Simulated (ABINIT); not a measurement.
# Beyond one shot: InP (F-43m)

How far does self-consistency move the gap of InP (F-43m)?

Calculated with ABINIT 10.8.3; PBE and many-body steps on it, plane waves.

The database entry behind the starting cell differs from later determinations by our own check (0.1 to 0.3 % short, probably kX units), so it need not match the best structure at ambient conditions.

### 1. Set-up

Symmetry: F-43m, No. 216, cubic system. Conventional cell: a = 5.861 Å, b = 5.861 Å, c = 5.861 Å, α = 90.00°, β = 90.00°, γ = 90.00°. Nearest to In lie 4 P at 2.54 Å. P has 4 In at 2.54 Å nearest. Farther neighbours are not listed.

The cell and positions come from the Crystallography Open Database and are kept as given unless a step says otherwise.

### 2. Empty states on the mesh, 4×4×4 mesh, 102 bands

This step: ABINIT 10.8.3; DFT, PBE, plane waves, norm-conserving pseudopotentials.

The sums over transitions need many empty states on a uniform mesh; this step solves for them.

Input file run.abi:

```
acell 3*1.0 Angstrom
rprim 
  0.000000000000 2.930500000000 2.930500000000
  2.930500000000 -0.000000000000 2.930500000000
  2.930500000000 2.930500000000 0.000000000000
ntypat 2
znucl 49 15
natom 2
typat 1 2
xred 
  0.000000000000 0.000000000000 0.000000000000
  0.250000000000 0.250000000000 0.250000000000
pp_dirpath "pseudos"
pseudos "In.upf, P.upf"
ecut 33
ngkpt 4 4 4
nshiftk 1
shiftk 0 0 0
kptopt 1
chksymbreak 0
irdden 1
istwfk *1
nband 102
prtvol 0
optdriver 6
gwr_task "HDIAGO"
paral_kgb 0
occopt 1
indata_prefix "in"
outdata_prefix "out"
tmpdata_prefix "tmp"
```

On the command line:

```bash
OMP_NUM_THREADS=1 mpirun -n 8 abinit run.abi > log
```

The program printed:

```text
.Version 10.8.3 of ABINIT. v10.8.2 released Aug 2026.

 Symmetries : space group F-4 3 m (#216); Bravais cF (face-center cubic)
[... echo of the input left out ...]
== DATASET  1 ==================================================================
-   mpi_nproc: 8, omp_nthreads: 1 (-1 if OMP is not activated)

--- !DatasetInfo
iteration_state: {dtset: 1, }
dimensions: {natom: 2, nkpt: 8, mband: 102, nsppol: 1, nspinor: 1, nspden: 1, mpw: 3119, }
cutoff_energies: {ecut:  33.0, pawecutdg:  -1.0, }
[...]
Direct band gap semiconductor
 Fundamental gap:     0.709 (eV)
   VBM:     4.964 (eV) at k: [ 0.0000E+00,  0.0000E+00,  0.0000E+00]
   CBM:     5.673 (eV) at k: [ 0.0000E+00,  0.0000E+00,  0.0000E+00]
 Direct gap:         0.709 (eV) at k: [ 0.0000E+00,  0.0000E+00,  0.0000E+00]

== END DATASET(S) ==============================================================
================================================================================

 -outvars: echo values of variables after computation  --------
           etotal      0.0000000000E+00
            nband         102
             nkpt           8
          spgroup         216
 [... the other variables as echoed above ...]

 Calculation completed.
```

Wall time 12 s (8 MPI ranks of AMD EPYC 9R45, shared host); peak memory 4.6 GiB.

Numbers from this step:

```
gap                                                           : 0.7091 eV
k of the valence top                                          : 0, 0, 0
k of the conduction bottom                                    : 0, 0, 0
least direct gap                                              : 0.7091 eV
k points computed                                             : 8
lowest point of the top converged band, above the valence top : 69.6771 eV
```

On this mesh the gap is 0.709 eV.

The density comes from a self-consistent run that is not shown.

### 3. Screening, 4×4×4 mesh, 94 bands, screening to 136.1 eV

The RPA dielectric matrix is built and inverted for each q.

This step: RPA screening on PBE, plane waves, norm-conserving pseudopotentials.

Edit run.abi of step 2 so:

```diff
@@ -20,10 +20,11 @@
 chksymbreak 0
-irdden 1
 istwfk *1
-nband 102
-prtvol 0
-optdriver 6
-gwr_task "HDIAGO"
-paral_kgb 0
 occopt 1
+irdwfk 1
+optdriver 3
+nband 94
+ecuteps 5
+inclvkb 2
+awtr 1
+symchi 1
 indata_prefix "in"
```

The program printed:

```text
.Version 10.8.3 of ABINIT. v10.8.2 released Aug 2026.

 Symmetries : space group F-4 3 m (#216); Bravais cF (face-center cubic)
[... echo of the input left out ...]
== DATASET  1 ==================================================================
-   mpi_nproc: 8, omp_nthreads: 1 (-1 if OMP is not activated)

--- !DatasetInfo
iteration_state: {dtset: 1, }
dimensions: {natom: 2, nkpt: 8, mband: 94, nsppol: 1, nspinor: 1, nspden: 1, mpw: 3119, }
cutoff_energies: {ecut:  33.0, pawecutdg:  -1.0, }
electrons: {nelect:   2.60000000E+01, charge:   0.00000000E+00, occopt:   1.00000000E+00, tsmear:   1.00000000E-02, }

 SCREENING: Calculation of the susceptibility and dielectric matrices

 Based on a program developped by R.W. Godby, V. Olevano, G. Onida, and L. Reining.
 Incorporated in ABINIT by V. Olevano, G.-M. Rignanese, and M. Torrent.
.Using double precision arithmetic ; gwpc =  8

[... cell and pseudopotentials left out ...]
--------------------------------------------------------------------------------

 ==== K-mesh for the wavefunctions ====
 Number of points in the irreducible wedge :     8
[... list of points left out ...]
 Together with 24 symmetry operations and time-reversal symmetry
 yields    64 points in the full Brillouin Zone.

 ==== Q-mesh for the screening function ====
 Number of points in the irreducible wedge :     8
[... list of points left out ...]
 Together with 24 symmetry operations and time-reversal symmetry
 yields    64 points in the full Brillouin Zone.

 setmesh: FFT mesh size selected  =    27x   27x   27
          total number of points  =        19683

 vcoul_init : cutoff-mode = AUXILIARY_FUNCTION
 q-points for optical limit:   1
     1)      0.000010    0.000020    0.000030

- screening: taking advantage of time-reversal symmetry
- Maximum band index for partially occupied states nbvw = 13
- Remaining bands to be divided among processors   nbcw = 81
- Number of bands treated by each node ~10

 Number of electrons calculated from density =   26.0000; Expected =   26.0000
 average of density, n =  0.076546
 r_s =    1.4610
 omega_plasma =   26.6880 [eV]

 calculating chi0 at frequencies [eV] :
  1    0.000000E+00    0.000000E+00
  2    0.000000E+00    2.668802E+01

--------------------------------------------------------------------------------
  q-point number  1        q = ( 0.000000, 0.000000, 0.000000) [r.l.u.]
--------------------------------------------------------------------------------
[... chi0 elements left out ...]
 For q-point:  0.000010 0.000020 0.000030
  dielectric constant =  44.4391
  dielectric constant without local fields =  46.9288

  Average fulfillment of the sum rule on Im[epsilon] for q-point    1 :     57.35  [%]
[... wings left out ...]
  q-point number  2        q = ( 0.250000, 0.000000, 0.000000) [r.l.u.]
--------------------------------------------------------------------------------
[... chi0 elements left out ...]
  Average fulfillment of the sum rule on Im[epsilon] for q-point    2 :     69.90  [%]

 [... 6 further q-points ...]
```

Wall time 7.3 s (8 MPI ranks); peak memory 1.2 GiB; 57 s of CPU time.

Numbers from this step:

| Quantity | Value |
| --- | --- |
| ε∞ with local fields, on this mesh, along the program's q direction | 44.44 |
| the same without local fields | 46.93 |
| plasma frequency | 26.69 eV |
| plane waves in the screening matrix | 169 |

Local fields lower ε∞ by 5 %. On a Γ-centred mesh this coarse the value itself is usually too large, while a short band sum pulls it down.

### 4. G0W0

The self-energy is evaluated for the states that the input lists, and the levels follow from it, in one-shot runs by the linearised quasiparticle equation.

This step: G0W0 on PBE, plane waves, norm-conserving pseudopotentials.

Edit run.abi of step 3 so:

```diff
@@ -23,8 +23,15 @@
 irdwfk 1
-optdriver 3
+optdriver 4
 nband 94
+gwcalctyp 0
+ecutsigx 33
+symsigma 1
+nkptgw 1
+kptgw 
+  0.0000000000 0.0000000000 0.0000000000
+bdgw 
+  11 17
 ecuteps 5
-inclvkb 2
-awtr 1
-symchi 1
+irdscr 1
+ppmodel 1
 indata_prefix "in"
```

The program printed:

```text
.Version 10.8.3 of ABINIT. v10.8.2 released Aug 2026.

 Symmetries : space group F-4 3 m (#216); Bravais cF (face-center cubic)
[... echo of the input left out ...]
== DATASET  1 ==================================================================
-   mpi_nproc: 8, omp_nthreads: 1 (-1 if OMP is not activated)

--- !DatasetInfo
iteration_state: {dtset: 1, }
dimensions: {natom: 2, nkpt: 8, mband: 94, nsppol: 1, nspinor: 1, nspden: 1, mpw: 3119, }
cutoff_energies: {ecut:  33.0, pawecutdg:  -1.0, }
electrons: {nelect:   2.60000000E+01, charge:   0.00000000E+00, occopt:   1.00000000E+00, tsmear:   1.00000000E-02, }

 SIGMA: Calculation of the GW corrections

 Based on a program developped by R.W. Godby, V. Olevano, G. Onida, and L. Reining.
 Incorporated in ABINIT by V. Olevano, G.-M. Rignanese, and M. Torrent.
.Using double precision arithmetic ; gwpc =  8

[... cell and pseudopotentials left out ...]
--------------------------------------------------------------------------------

 ==== K-mesh for the wavefunctions ====
 Number of points in the irreducible wedge :     8
[... list of points left out ...]
 Together with 24 symmetry operations and time-reversal symmetry
 yields    64 points in the full Brillouin Zone.

 ==== Q-mesh for screening function ====
 Number of points in the irreducible wedge :     8
[... list of points left out ...]
 Together with 24 symmetry operations and time-reversal symmetry
 yields    64 points in the full Brillouin Zone.

 vcoul_init : cutoff-mode = AUXILIARY_FUNCTION
 q-points for optical limit:   1
     1)      0.000010    0.000020    0.000030
 setmesh: FFT mesh size selected  =    45x   45x   45
          total number of points  =        91125

 Number of electrons calculated from density =   26.0000; Expected =   26.0000
 average of density, n =  0.076546
 r_s =    1.4610
 omega_plasma =   26.6880 [eV]

 === KS Band Gaps ===
  >>>> For spin  1
   Minimum direct gap =   0.7091 [eV], located at k-point      :   0.0000  0.0000  0.0000
   Fundamental gap    =   0.7091 [eV], Top of valence bands at :   0.0000  0.0000  0.0000
                                       Bottom of conduction at :   0.0000  0.0000  0.0000
 SIGMA fundamental parameters:
 PLASMON POLE MODEL  1
 number of plane-waves for SigmaX                 3119
 number of plane-waves for SigmaC and W            169
 number of plane-waves for wavefunctions          3119
 number of bands                                    94
 number of independent spin polarizations            1
 number of spinorial components                      1
 number of k-points in IBZ                           8
 number of q-points in IBZ                           8
 number of symmetry operations                      24
 number of k-points in BZ                           64
 number of q-points in BZ                           64
 number of frequencies for dSigma/dE                 9
 frequency step for dSigma/dE [eV]                0.25
 number of omega for Sigma on real axis              0
 max omega for Sigma on real axis  [eV]           0.00
 zcut for avoiding poles [eV]                     0.10

 EPSILON^-1 parameters (SCR file):
 dimension of the eps^-1 matrix on file            169
 dimension of the eps^-1 matrix used               169
 number of plane-waves for wavefunctions          3119
 number of bands                                    94
 number of q-points in IBZ                           8
 number of frequencies                               2
 number of real frequencies                          1
 number of imag frequencies                          1

 matrix elements of self-energy operator (all in [eV])

 Perturbative Calculation

--- !SelfEnergy_ee
iteration_state: {dtset: 1, }
kpoint     : [   0.000,    0.000,    0.000, ]
spin       : 1
KS_gap     :    0.709
QP_gap     :    1.368
Delta_QP_KS:    0.659
data: !SigmaeeData |
     Band     E0 <VxcDFT>   SigX SigC(E0)      Z dSigC/dE  Sig(E)    E-E0       E
       11   4.964 -12.923 -14.819   1.303   0.776  -0.288 -13.384  -0.461   4.504
       12   4.964 -12.923 -14.819   1.303   0.776  -0.288 -13.384  -0.461   4.504
       13   4.964 -12.923 -14.819   1.303   0.776  -0.288 -13.384  -0.461   4.504
       14   5.673 -11.725  -7.716  -3.758   0.791  -0.264 -11.527   0.198   5.872
       15   9.052 -10.790  -6.317  -4.152   0.795  -0.257 -10.535   0.255   9.307
       16   9.052 -10.790  -6.317  -4.152   0.795  -0.257 -10.535   0.255   9.307
       17   9.052 -10.790  -6.317  -4.152   0.795  -0.257 -10.535   0.255   9.307

== END DATASET(S) ==============================================================
================================================================================

 -outvars: echo values of variables after computation  --------
           etotal      0.0000000000E+00
            nband          94
             nkpt           8
          spgroup         216
 [... the other variables as echoed above ...]

 Calculation completed.
```

Run time: 2.9 s. Hardware: 8 MPI ranks; peak memory 0.17 GiB.

This step gave:

```
G0W0 gap on the points computed              : 1.368 eV
starting gap on the mesh                     : 0.7091 eV
k of the valence top                         : 0, 0, 0
k of the conduction bottom                   : 0, 0, 0
Z at the valence top                         : 0.776
Z at the conduction bottom                   : 0.791
least direct G0W0 gap on the computed points : 1.368 eV
```

The gap on the mesh goes from 0.71 eV to 1.37 eV, a correction of +0.66 eV.

### 5. QSGW, cycle 1

This step: QSGW on PBE, plane waves, norm-conserving pseudopotentials.

Edit run.abi of step 4 so:

```diff
@@ -25,10 +25,24 @@
 nband 94
-gwcalctyp 0
+gwcalctyp 28
 ecutsigx 33
-symsigma 1
-nkptgw 1
+symsigma 0
+nkptgw 8
 kptgw 
   0.0000000000 0.0000000000 0.0000000000
+  0.2500000000 0.0000000000 0.0000000000
+  0.5000000000 0.0000000000 0.0000000000
+  0.2500000000 0.2500000000 0.0000000000
+  0.5000000000 0.2500000000 0.0000000000
+  -0.2500000000 0.2500000000 0.0000000000
+  0.5000000000 0.5000000000 0.0000000000
+  -0.2500000000 0.5000000000 0.2500000000
 bdgw 
-  11 17
+  11 23
+  11 23
+  11 23
+  11 23
+  11 23
+  11 23
+  11 23
+  11 23
 ecuteps 5
@@ -36,2 +50,3 @@
 ppmodel 1
+rhoqpmix 0.3
 indata_prefix "in"
```

The program printed:

```text
.Version 10.8.3 of ABINIT. v10.8.2 released Aug 2026.

 Symmetries : space group F-4 3 m (#216); Bravais cF (face-center cubic)
[... echo of the input left out ...]
== DATASET  1 ==================================================================
-   mpi_nproc: 8, omp_nthreads: 1 (-1 if OMP is not activated)

--- !DatasetInfo
iteration_state: {dtset: 1, }
dimensions: {natom: 2, nkpt: 8, mband: 94, nsppol: 1, nspinor: 1, nspden: 1, mpw: 3119, }
cutoff_energies: {ecut:  33.0, pawecutdg:  -1.0, }
electrons: {nelect:   2.60000000E+01, charge:   0.00000000E+00, occopt:   1.00000000E+00, tsmear:   1.00000000E-02, }

 SIGMA: Calculation of the GW corrections

 Based on a program developped by R.W. Godby, V. Olevano, G. Onida, and L. Reining.
 Incorporated in ABINIT by V. Olevano, G.-M. Rignanese, and M. Torrent.
.Using double precision arithmetic ; gwpc =  8

[... cell and pseudopotentials left out ...]
--------------------------------------------------------------------------------

 ==== K-mesh for the wavefunctions ====
 Number of points in the irreducible wedge :     8
[... list of points left out ...]
 Together with 24 symmetry operations and time-reversal symmetry
 yields    64 points in the full Brillouin Zone.

 ==== Q-mesh for screening function ====
 Number of points in the irreducible wedge :     8
[... list of points left out ...]
 Together with 24 symmetry operations and time-reversal symmetry
 yields    64 points in the full Brillouin Zone.

 vcoul_init : cutoff-mode = AUXILIARY_FUNCTION
 q-points for optical limit:   1
     1)      0.000010    0.000020    0.000030
 setmesh: FFT mesh size selected  =    45x   45x   45
          total number of points  =        91125

 Number of electrons calculated from density =   26.0000; Expected =   26.0000
[...]
spin       : 1
KS_gap     :    4.080
QP_gap     :    4.741
Delta_QP_KS:    0.661
data: !SigmaeeData |
     Band     E_DFT   <VxcDFT>   E(N-1)  <Hhartree>   SigX  SigC[E(N-1)]    Z     dSigC/dE  Sig[E(N)]  DeltaE  E(N)_pert E(N)_diago
[...]
--- !SelfEnergy_ee
iteration_state: {dtset: 1, }
kpoint     : [  -0.250,    0.500,    0.250, ]
spin       : 1
KS_gap     :    7.204
QP_gap     :    7.972
Delta_QP_KS:    0.768
data: !SigmaeeData |
     Band     E_DFT   <VxcDFT>   E(N-1)  <Hhartree>   SigX  SigC[E(N-1)]    Z     dSigC/dE  Sig[E(N)]  DeltaE  E(N)_pert E(N)_diago
[...]
22    19.460    -8.946    19.460    28.406    -2.772    -6.296     1.000     0.000    -9.068    -0.122    19.338    19.353
       23    21.695   -11.098    21.695    32.792    -3.946    -7.185     1.000     0.000   -11.131    -0.033    21.661    21.671

 New Fermi energy :        1.884584E-01 Ha ,    5.128215E+00 eV

 === QP Band Gaps ===
  >>>> For spin  1
   Minimum direct gap =   1.5150 [eV], located at k-point      :   0.0000  0.0000  0.0000
   Fundamental gap    =   1.5150 [eV], Top of valence bands at :   0.0000  0.0000  0.0000
                                       Bottom of conduction at :   0.0000  0.0000  0.0000

 writing QP data on file : out_QPS

 Convergence of QP corrections
 >>>>> For spin  1 <<<<<
.  kptgw no:  1; Maximum DeltaE = (   0.000   0.000) for band index:  2
.  kptgw no:  2; Maximum DeltaE = (   0.250   0.000) for band index:  1
.  kptgw no:  3; Maximum DeltaE = (   0.241   0.000) for band index:  1
[...]
.  kptgw no:  7; Maximum DeltaE = (   0.075  -0.001) for band index:  3
.  kptgw no:  8; Maximum DeltaE = (   0.149  -0.000) for band index:  2

== END DATASET(S) ==============================================================
================================================================================

 -outvars: echo values of variables after computation  --------
           etotal      0.0000000000E+00
            nband          94
             nkpt           8
          spgroup         216
 [... the other variables as echoed above ...]

 Calculation completed.
```

Elapsed: 42 s, on 8 MPI ranks; peak memory 2.5 GiB.

This step gave:

```yaml
quasiparticle_gap_on_the_mesh: 1.515 eV
gap_of_the_density_functional_on_the_mesh: 0.7091 eV
k_of_the_valence_top: 0, 0, 0
k_of_the_conduction_bottom: 0, 0, 0
z_at_the_valence_top: 1
z_at_the_conduction_bottom: 1
least_direct_quasiparticle_gap_on_the_computed_points: 1.515 eV
```

Against G0W0 in ABINIT (4×4×4 mesh, 94 bands, screening to 136.1 eV, Godby-Needs plasmon pole), the gap moves by +0.147 eV.

[end of part 1 of 3]

[Paths, hosts, dates, memory and timing lines, banners, echoed tables and standing remarks are left out of the program output.]

[Logs are printed without paths, hosts, clocks, repeated set-up lines and the standing remarks that a program may print on its own settings, such as how far it seeks lower states.]

[Runs of the session that timed out or met a known fault of the program may be left out.]

[Hosts, paths, dates, database ids (printed as entryN), source tags and the programs' standing remarks are cut or masked in the printed files.]

[G0W0 gaps are taken among the corrected bands and points alone; a level outside them can change the order at an edge.]

[Where the unnamed code stands beside ABINIT at settings called matched, ABINIT's density can come from a denser mesh and the files from another edition; pairs whose starting gaps differed by over 0.03 eV were left out, so agreement reads better than it is.]
